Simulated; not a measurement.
## Charge state +1 of H_i (antibonding, by N) in GaN (P6_3mc)

Wanted: the geometry of H_i (antibonding, by N) at charge +1 in GaN (P6_3mc), and the states that it brings. We take a cell of 72 host atoms with 1 H put in.

Main program and level: unnamed code; plane-wave PAW DFT, r2SCAN; relaxation and single points of a defect supercell at fixed charge in a uniform background.

## Step 1: The starting structure

The cell holds 73 atoms: 36 Ga, 36 N and 1 H. Its edges and angles: a = 9.693 Å, b = 9.693 Å, c = 10.523 Å, α = 90.0°, β = 90.0°, γ = 120.0°. It derives from GaN (space group P6_3mc). Nearest the centre at fractional (0.614, 0.562, 0.405): H73 at 0.00 Å, N35 at 1.04 Å, Ga58 at 1.90 Å, Ga34 at 1.90 Å, Ga33 at 1.91 Å, N67 at 2.45 Å, N43 at 2.45 Å, N60 at 2.80 Å. The cell carries charge +1.

Coordinates:

```xyz
73
Lattice="9.6931 0.0000 0.0000 -4.8465 8.3944 0.0000 0.0000 0.0000 10.5232" Properties=species:S:1:pos:R:3 pbc="T T T"
Ga    1.6155    0.9327    2.6261
Ga    0.0000    1.8654    5.2569
N     1.6155    0.9327    4.6086
N     0.0000    1.8654    1.9778
Ga    1.6155    0.9327    7.8877
Ga    0.0000    1.8654   10.5185
N     1.6155    0.9327    9.8702
N     0.0000    1.8654    7.2394
Ga    0.0000    3.7309    2.6261
Ga   -1.6155    4.6636    5.2569
N     0.0000    3.7309    4.6086
N    -1.6155    4.6636    1.9778
Ga    0.0000    3.7309    7.8877
Ga   -1.6155    4.6636   10.5185
N     0.0000    3.7309    9.8702
N    -1.6155    4.6636    7.2394
Ga   -1.6155    6.5290    2.6261
Ga   -3.2310    7.4617    5.2569
N    -1.6155    6.5290    4.6086
N    -3.2310    7.4617    1.9778
Ga   -1.6155    6.5290    7.8877
Ga   -3.2310    7.4617   10.5185
N    -1.6155    6.5290    9.8702
N    -3.2310    7.4617    7.2394
Ga    4.8465    0.9327    2.6261
Ga    3.2310    1.8654    5.2569
N     4.8465    0.9327    4.6086
N     3.2310    1.8654    1.9778
Ga    4.8465    0.9327    7.8877
Ga    3.2310    1.8654   10.5185
N     4.8465    0.9327    9.8702
N     3.2310    1.8654    7.2394
Ga    3.2310    3.7309    2.6261
Ga    1.6155    4.6636    5.2569
N     3.2310    3.7309    4.6086
N     1.6155    4.6636    1.9778
Ga    3.2310    3.7309    7.8877
Ga    1.6155    4.6636   10.5185
N     3.2310    3.7309    9.8702
N     1.6155    4.6636    7.2394
Ga    1.6155    6.5290    2.6261
Ga    0.0000    7.4617    5.2569
N     1.6155    6.5290    4.6086
N     0.0000    7.4617    1.9778
Ga    1.6155    6.5290    7.8877
Ga    0.0000    7.4617   10.5185
N     1.6155    6.5290    9.8702
N     0.0000    7.4617    7.2394
Ga    8.0776    0.9327    2.6261
Ga    6.4620    1.8654    5.2569
N     8.0776    0.9327    4.6086
N     6.4620    1.8654    1.9778
Ga    8.0776    0.9327    7.8877
Ga    6.4620    1.8654   10.5185
N     8.0776    0.9327    9.8702
N     6.4620    1.8654    7.2394
Ga    6.4620    3.7309    2.6261
Ga    4.8465    4.6636    5.2569
N     6.4620    3.7309    4.6086
N     4.8465    4.6636    1.9778
Ga    6.4620    3.7309    7.8877
Ga    4.8465    4.6636   10.5185
N     6.4620    3.7309    9.8702
N     4.8465    4.6636    7.2394
Ga    4.8465    6.5290    2.6261
Ga    3.2310    7.4617    5.2569
N     4.8465    6.5290    4.6086
N     3.2310    7.4617    1.9778
Ga    4.8465    6.5290    7.8877
Ga    3.2310    7.4617   10.5185
N     4.8465    6.5290    9.8702
N     3.2310    7.4617    7.2394
H     3.2310    4.7167    4.2662
```

Screening for the image-charge correction: ε∞ = (5.83, 5.83, 6.02), ε0 = (10.10, 10.10, 11.19), computed on the host (DFPT, PBEsol, on the r2SCAN cell), and a cell off the functional's own equilibrium shifts the ionic part.

The relaxed host is scaled by +1.5 % along all axes; the dielectric constants are those of the unstrained host.

The cell's shortest repeat is 9.7 Å.

## Step 2: Relaxing the atoms, r2SCAN

Each atom starts 0.05 Å or so off its site in a random direction: a symmetric start keeps its symmetry, and would miss off-centre moves and Jahn–Teller distortions. Forces are taken at one point at (¼, ¼, ¼). The cell holds 1 electron fewer than the neutral one, with a uniform background that keeps it neutral on the whole.

The input, qp1.relax/input.yaml:

```yaml
crystal:
  lattice:
    - [3.23102163, 0.0, 0.0]
    - [-1.61551082, 2.79814681, 0.0]
    - [0.0, 0.0, 5.26158909]
  atoms:
    - { symbol: Ga, position: [0.66666667, 0.33333333, 0.49910624] }
    - { symbol: Ga, position: [0.33333333, 0.66666667, 0.99910624] }
    - { symbol: "N", position: [0.66666667, 0.33333333, 0.87589376] }
    - { symbol: "N", position: [0.33333333, 0.66666667, 0.37589376] }
  supercell: [3, 3, 2]
  defects:
    - { interstitial: { symbol: H, position: [0.614274, 0.561881, 0.405413] } }
total_charge: 1
basis:
  ecutwfc: 500
  xc_grid: 2
hamiltonian:
  xc: r2scan
  pseudopotentials: { kind: paw, paw: { folder: soft_1 } }
kpoints:
  mp_grid: { grid: [1, 1, 1], shift: [0.25, 0.25, 0.25] }
scf:
  occupations: { method: fixed }
  max_iter: 60
output:
  forces: true
  charged_corrections: { epsilon: [5.83, 5.83, 6.02], static_epsilon: [10.1, 10.1, 11.19] }
relax:
  f_tol: 0.02
  max_steps: 80
  random_displacement: { amplitude: 0.05, seed: 8397 }
checkpoint:
  write: "../qp1.relax.run"
  compress: false
  write_wavefunctions: true
  write_every: 100000
```

On the command line:

```sh
> dft run input.yaml --threads 8 --pin off --max-ram 15073MiB --backend cpu --events-out ev --progress --plain --runs-dir out
```

Numbers of over 12 decimals in the logs are rounded to 6 here.

Output:

```text
[... repeated set-up lines and file paths are left out, and long positions are rounded to six places ...]
Engine: dft, aarch64-unknown-linux-gnu
Pseudopotentials: kind: paw
Pseudopotential: Ga, paw, valence charge 13, recommended cutoff 500 eV (meta_gga), soft_1/Ga.paw
Pseudopotential: N, paw, valence charge 5, recommended cutoff 500 eV (meta_gga), soft_1/N.paw
Pseudopotential: H, paw, valence charge 1, recommended cutoff 500 eV (meta_gga), soft_1/H.paw
Functional definition: r2SCAN
  parameter k0 = 0.174
  parameter k1 = 0.065
  parameter a1 = 4.9479
  exchange = r2scan_x(k0 = k0, k1 = k1, a1 = a1)
  correlation = r2scan_c
Crystal: 73 atoms, lattice volume = 856.248 Å³
Basis set: ecut = 500 eV, 21801 PW (Γ), exchange–correlation on 144×144×160 points (8 copies of the dense FFT grid, shifted against one another)
Bands: 397, of which v1, the nominal top of the filled ones, is band 324 counted from 1 (323 counted from 0)
Symmetry: 1 space group operations
k-points: 1
Non-local potential: Ga, projectors of the file, l = 0: 2, l = 1: 2, l = 2: 3, l = 3: 1
Non-local potential: N, projectors of the file, l = 0: 2, l = 1: 2, l = 2: 1
Non-local potential: H, projectors of the file, l = 0: 2, l = 1: 1
PAW form: soft (Blöchl's): semilocal exchange-correlation on the pseudo side does not see the compensation charge
PAW frozen core: Ga, regenerated for the run's functional (the file was generated under x = pbe(κ = 0.804, μ = 0.219515), c = pbe(β = 0.066725))
PAW frozen core: N, regenerated for the run's functional (the file was generated under x = pbe(κ = 0.804, μ = 0.219515), c = pbe(β = 0.066725))
PAW one-centre angular grid: Ga, 590 points (default); XC on 160 Gauss nodes
PAW one-centre angular grid: N, 302 points (default); XC on 160 Gauss nodes
PAW one-centre angular grid: H, 302 points (default); XC on 160 Gauss nodes
Initial density: superposition of atomic densities (chi_scale 0.1, normalization cell, long waves kept (reshape's long-wave potential 0.05 eV rms))
Initial wavefunctions: pseudopotential atomic-orbital guess
Functional: x = r2scan, c = r2scan; τ floored in thin density (d = 2e-4 eV/Å³)
SCF iter   1: F=—  HF=-150391.515749 eV  |F-HF|=—  |Δ(HF+E_count)|=         —  Δρ=1.15e-1  dr2=8.80e1  dr2_τ=9.10e0  ethr=3.10e-3  ⟨swp⟩=4.0  Hψ=1025  notcnv=0  defer=69
preconditioner: auto → Resta (q_TF=auto, 2.604 Å⁻¹)  ε∞=4.3  [insulator: Δε(μ)=4.093 eV  Ē_g=17.745 eV  n_scr=242 (ndim 8)  ℏωp=32.3 eV  f_vac=0.000  ε∞_Penn≈4.3]
SCF iter   2: F=—  HF=-150372.409385 eV  |F-HF|=—  |Δ(HF+E_count)|=    1.91e1  Δρ=5.16e-2  dr2=1.24e1  dr2_τ=1.31e0  ethr=3.10e-3  ⟨swp⟩=3.0  Hψ=762  notcnv=0  defer=71
SCF iter   3: F=—  HF=-150373.226966 eV  |F-HF|=—  |Δ(HF+E_count)|=   8.18e-1  Δρ=1.76e-2  dr2=2.11e0  dr2_τ=1.54e-1  ethr=1.92e-3  ⟨swp⟩=2.0  Hψ=435  notcnv=0  defer=70
SCF iter   4: F=—  HF=-150373.063663 eV  |F-HF|=—  |Δ(HF+E_count)|=   1.63e-1  Δρ=3.99e-3  dr2=9.41e-2  dr2_τ=6.08e-3  ethr=3.26e-4  ⟨swp⟩=4.0  Hψ=656  notcnv=0  defer=71
SCF iter   5: F=—  HF=-150373.119269 eV  |F-HF|=—  |Δ(HF+E_count)|=   5.56e-2  Δρ=2.44e-3  dr2=4.81e-2  dr2_τ=6.86e-3  ethr=1.45e-5  ⟨swp⟩=3.0  Hψ=868  notcnv=0  defer=71
SCF iter   6: F=—  HF=-150373.106382 eV  |F-HF|=—  |Δ(HF+E_count)|=   1.29e-2  Δρ=3.61e-4  dr2=1.07e-3  dr2_τ=5.22e-5  ethr=7.42e-6  ⟨swp⟩=3.0  Hψ=765  notcnv=0  defer=71
SCF iter   7: F=—  HF=-150373.107455 eV  |F-HF|=—  |Δ(HF+E_count)|=   1.07e-3  Δρ=1.55e-4  dr2=1.55e-4  dr2_τ=2.23e-5  ethr=1.65e-7  ⟨swp⟩=3.0  Hψ=654  notcnv=0  defer=71
SCF iter   8: F=—  HF=-150373.107456 eV  |F-HF|=—  |Δ(HF+E_count)|=   8.73e-7  Δρ=6.63e-5  dr2=3.63e-5  dr2_τ=1.58e-6  ethr=2.40e-8  ⟨swp⟩=3.0  Hψ=654  notcnv=0  defer=71
SCF iter   9: F=-150373.107465 eV  HF=-150373.107467 eV  |F-HF|=2.39e-6  |Δ(HF+E_count)|=   1.11e-5  Δρ=2.29e-5  dr2=4.26e-6  dr2_τ=4.88e-7  ethr=1.54e-9  ⟨swp⟩=4.0  Hψ=1272  notcnv=0
SCF 1 converged in 9 iterations: F = -150373.107465 eV  dr2 = 4.26e-6
  greatest PAW one-centre occupation: 0.995 electrons in one spin orbital (limit 2), on the Ga atom at site 32 (counted from 0), in its partial waves of l = 2
relax step   1: F+E_penalty+E_count = -150373.10746465 eV  Δ(F+E_penalty+E_count) = +0.000e0 eV  max|allowed force component| = 2.726e0 eV/Å  Δτ_max = 0.0000 Å  (9 SCF iters, dr2 threshold 1.00e-5 eV, accepted)
[... the SCF cycles and remarks between the steps are left out from here to the last step ...]
relax step   2: F+E_penalty+E_count = -150375.15754643 eV  Δ(F+E_penalty+E_count) = -2.050e0 eV  max|allowed force component| = 1.142e0 eV/Å  Δτ_max = 0.1367 Å  (7 SCF iters, dr2 threshold 1.00e-4 eV, accepted)
relax step   3: F+E_penalty+E_count = -150375.31067120 eV  Δ(F+E_penalty+E_count) = -1.531e-1 eV  max|allowed force component| = 5.536e0 eV/Å  Δτ_max = 0.1054 Å  (6 SCF iters, dr2 threshold 8.16e-5 eV, accepted)
relax step   4: F+E_penalty+E_count = -150375.68735315 eV  Δ(F+E_penalty+E_count) = -3.767e-1 eV  max|allowed force component| = 5.734e-1 eV/Å  Δτ_max = 0.1330 Å  (5 SCF iters, dr2 threshold 1.00e-4 eV, accepted)
relax step   5: F+E_penalty+E_count = -150375.71316463 eV  Δ(F+E_penalty+E_count) = -2.581e-2 eV  max|allowed force component| = 1.006e-1 eV/Å  Δτ_max = 0.0449 Å  (6 SCF iters, dr2 threshold 2.06e-5 eV, accepted)
relax step   6: F+E_penalty+E_count = -150375.71724572 eV  Δ(F+E_penalty+E_count) = -4.081e-3 eV  max|allowed force component| = 5.993e-2 eV/Å  Δτ_max = 0.0064 Å  (6 SCF iters, dr2 threshold 6.33e-7 eV, accepted)
relax step   7: F+E_penalty+E_count = -150375.71806625 eV  Δ(F+E_penalty+E_count) = -8.205e-4 eV  max|allowed force component| = 5.356e-2 eV/Å  Δτ_max = 0.0079 Å  (6 SCF iters, accepted)
relax step   8: F+E_penalty+E_count = -150375.71865676 eV  Δ(F+E_penalty+E_count) = -5.905e-4 eV  max|allowed force component| = 2.623e-2 eV/Å  Δτ_max = 0.0135 Å  (5 SCF iters, dr2 threshold 1.02e-6 eV, accepted)
relax step   9: F+E_penalty+E_count = -150375.71866306 eV  Δ(F+E_penalty+E_count) = -6.305e-6 eV  max|allowed force component| = 4.220e-2 eV/Å  Δτ_max = 0.0079 Å  (6 SCF iters, accepted)
relax step  10: F+E_penalty+E_count = -150375.71882953 eV  Δ(F+E_penalty+E_count) = -1.665e-4 eV  max|allowed force component| = 1.205e-2 eV/Å  Δτ_max = 0.0050 Å  (5 SCF iters, dr2 threshold 4.27e-7 eV, accepted)
iter 1 solved again at ethr=1.49e-11 eV; its pass at ethr=3.10e-3 eV (dr2=9.65e-8 eV) is discarded
SCF iter   1: F=—  HF=-150375.718830 eV  |F-HF|=—  |Δ(HF+E_count)|=         —  Δρ=3.72e-6  dr2=9.65e-8  dr2_τ=5.16e-9  ethr=1.49e-11  ⟨swp⟩=1.0  Hψ=999  notcnv=0  defer=67
SCF iter   2: F=-150375.718830 eV  HF=-150375.718830 eV  |F-HF|=1.15e-8  |Δ(HF+E_count)|=   8.76e-9  Δρ=2.26e-6  dr2=3.77e-8  dr2_τ=1.01e-9  ethr=1.49e-11  ⟨swp⟩=3.0  Hψ=1049  notcnv=0
SCF 11 converged in 2 iterations: F = -150375.718830 eV  dr2 = 3.77e-8
relax step  11: F+E_penalty+E_count = -150375.71882955 eV  Δ(F+E_penalty+E_count) = -2.101e-8 eV  max|allowed force component| = 1.205e-2 eV/Å  Δτ_max = 0.0000 Å  (2 SCF iters, accepted)
NSCF: frozen V_eff on 1 k-points
the band table was solved once a step of the walk had ended and its energy, with any forces and stress, was formed, with the checks that follow a solve (1499 applications of the Hamiltonian). They found nothing against the state; [...]
iter 1 solved again at ethr=5.82e-12 eV; its pass at ethr=3.10e-3 eV (dr2=3.77e-8 eV) is discarded
SCF iter   1: F=—  HF=-150375.718830 eV  |F-HF|=—  |Δ(HF+E_count)|=         —  Δρ=2.26e-6  dr2=3.77e-8  dr2_τ=1.01e-9  ethr=5.82e-12  ⟨swp⟩=1.0  Hψ=1103  notcnv=0
SCF iter   2: F=-150375.718830 eV  HF=-150375.718830 eV  |F-HF|=6.08e-9  |Δ(HF+E_count)|=   9.08e-9  Δρ=1.44e-6  dr2=1.66e-8  dr2_τ=3.85e-10  ethr=5.81e-12  ⟨swp⟩=3.0  Hψ=942  notcnv=0
SCF 12 converged in 2 iterations: F = -150375.718830 eV  dr2 = 1.66e-8
NSCF: frozen V_eff on 1 k-points
the band table was solved once a step of the walk had ended and its energy, with any forces and stress, was formed, with the checks that follow a solve (1123 applications of the Hamiltonian). They found nothing against the state; [...]
SCF converged after 2 iterations
Free energy (F): -150375.718830 eV
Harris-Foulkes:  -150375.718830 eV  (|F-HF|=6.08e-9)
Internal energy: -150375.718830 eV  (E = F + TS)
E sigma→0 (E₀):  -150375.718830 eV
Fermi energy:    8.518001 eV
--- Per-component energies (eV) ---
  E_band       = -926.508866
  E_kinetic    = 8594.129013
  E_local      = -52238.422734  (includes V_loc(G=0)·N_el)
  E_nonlocal   = -1914.230091
  E_hartree    = 32819.233716
  E_xc         = -4147.824637
  E_vxc        = -5009.026148  (∫ρ·V_xc dr)
  E_paw        = -77085.847348  (= ΣΔE_a)
  E_vpaw       = -16271.159306  (= ΣTr[D̂ρ^β])
  E_aug_tail   = 0.000401  (compensation charges beyond the density's cutoff)
  E_vtau       = 273.733034  (kinetic-family band-sum trace: ∫τ·v_τ [+ j·A + Jᵃ·Aᵃ] dr)
  E_ewald      = -56378.182465
  E_core_change = -24.574685  (= ΣΔE_core)
  E_smearing   = -0.000000  (= −TS)
  E_closure    = 0.000000  (closes the sum)
  E_deformation_potential = 17.339151  (in the stress; not in F)
  Σ components = -150375.718830   (vs F -150375.718830, Δ=0.00e0)
--- Forces (eV/Å), atoms counted from 1 ---
  atom   1  Ga    -0.00104100    -0.00287605     0.00377333
  atom   2  Ga    -0.00079828    -0.00103172    -0.00245404
  [... 30 atoms left out ...]
  atom  33  Ga    -0.00055862    -0.00103092     0.00139504
  atom  34  Ga    -0.00550145     0.00238592    -0.00138163
  atom  35  N      0.01112688     0.00650423    -0.00738451
  atom  36  N      0.00043373    -0.00175603     0.00152452
  [... 6 atoms left out ...]
  atom  43  N      0.00043907     0.00130276    -0.00162342
  [... 14 atoms left out ...]
  atom  58  Ga     0.00317582    -0.00175023    -0.00295378
  [... 1 atom left out ...]
  atom  60  N      0.00082355    -0.00128789    -0.00299775
  [... 5 atoms left out ...]
  atom  66  Ga    -0.00186210     0.00841651    -0.00232705
  atom  67  N      0.00112158     0.00133723    -0.00234708
  [... 5 atoms left out ...]
  atom  73  H     -0.00724157    -0.01210311     0.00557459
  max |Σ_I F_I| component: 5.21e-3 eV/Å
--- Charged-cell corrections in eV (Makov–Payne, q = +1.000 e, ε = [10.100, 10.100, 11.190]) ---
  F (periodic)     = -150375.718830  (uncorrected; the corrections below are reported, never added to it)
  E_corr1          = +0.206775  (monopole, q²α_M/2ε̄L, of the cell on which ε is isotropic)
  F Makov-Payne    = -150375.512054  (F + E_corr1; no measured alignment; for a localised charge, not one spread in a band: unchecked)
  no potential alignment in this run, which stands beside a crystal: run the host's input off dft write-host-input, and read the two finished runs by dft place-levels (neither reads a slab, a wire or a sheet, whose cell leaves a vacuum)
--- Band table (eV) ---
  k-point 0: bands = ["-8.3920", "-7.4026", "-7.2491", "-7.2214", [... 389 left out ...] "17.5667", "17.7607", "17.9413", "18.0394"]
--- Relaxed structure (11 steps of the walk, 11 accepted, 0 SCFs on fresh bases) ---
  F+E_penalty+E_count = -150375.71882955 eV   max|allowed force component| = 1.205e-2 eV/Å
  atoms:
    - { symbol: Ga, position: [0.220574, 0.109147, 0.247447] }
    - { symbol: Ga, position: [0.108979, 0.221456, 0.499922] }
    [... 30 atoms left out ...]
    - { symbol: Ga, position: [0.552846, 0.437794, 0.234199] }
    - { symbol: Ga, position: [0.432471, 0.558017, 0.506464] }
    - { symbol: N, position: [0.565374, 0.462846, 0.433186] }
    - { symbol: N, position: [0.443710, 0.553498, 0.186587] }
    [... 6 atoms left out ...]
    - { symbol: N, position: [0.554120, 0.776415, 0.438063] }
    [... 14 atoms left out ...]
    - { symbol: Ga, position: [0.792433, 0.558020, 0.506589] }
    [... 1 atom left out ...]
    - { symbol: N, position: [0.777598, 0.553667, 0.186463] }
    [... 5 atoms left out ...]
    - { symbol: Ga, position: [0.777372, 0.888587, 0.500529] }
    - { symbol: N, position: [0.888242, 0.776359, 0.437826] }
    [... 5 atoms left out ...]
    - { symbol: H, position: [0.623728, 0.578879, 0.399637] }
```

It took 3.1 min on 8 threads of Arm Neoverse V1, shared host; peak memory 2.9 GiB.

Step by step:

```tsv
step	energy less that of the first step (eV)	largest force component (eV/Å)
1	0.0000	2.7259
2	-2.0501	1.1424
3	-2.2032	5.5362
4	-2.5799	0.5734
5	-2.6057	0.1006
6	-2.6098	0.0599
7	-2.6106	0.0536
8	-2.6112	0.0262
9	-2.6112	0.0422
10	-2.6114	0.0121
11	-2.6114	0.0120
```

The atoms that moved most (Å, from the sites as typed, ahead of the random displacement, the mean shift of all atoms taken out):

```tsv
atom	dx	dy	dz	length
Ga33	0.004	-0.053	-0.156	0.165
N35	0.004	0.158	-0.045	0.164
H73	0.008	0.146	-0.055	0.156
Ga34	-0.130	0.024	0.078	0.153
Ga58	0.128	0.024	0.079	0.153
Ga26	-0.005	-0.097	0.027	0.100
N28	0.002	-0.040	-0.022	0.046
N64	0.017	0.001	0.031	0.035
```

The largest force component ends at 0.0120 eV/Å, within the tolerance of 0.02 eV/Å. The energy fell by 2.61 eV, counted from the randomly displaced start.

Neighbours of H73 at the end:

```tsv
atom	distance (Å)
N35	1.036
Ga58	2.077
Ga34	2.090
Ga33	2.106
N67	2.343
N43	2.362
N60	2.771
N36	2.775
Ga66	2.808
Ga65	2.812
Ga41	2.817
```

(Continued in part 2 of 2.)

[Logs are printed without paths, hosts, clocks, repeated set-up lines and the standing remarks that a program may print on its own settings, such as how far it seeks lower states.]

[Hosts, paths, dates, database ids (printed as entryN), source tags and the programs' standing remarks are cut or masked in the printed files.]

[A defect's name tells the site on which it was built; relaxed atoms can leave that site.]

[For some hosts the program warned that the k-mesh of the response run may be too coarse for force constants and the static dielectric constant; such warnings are not shown here.]
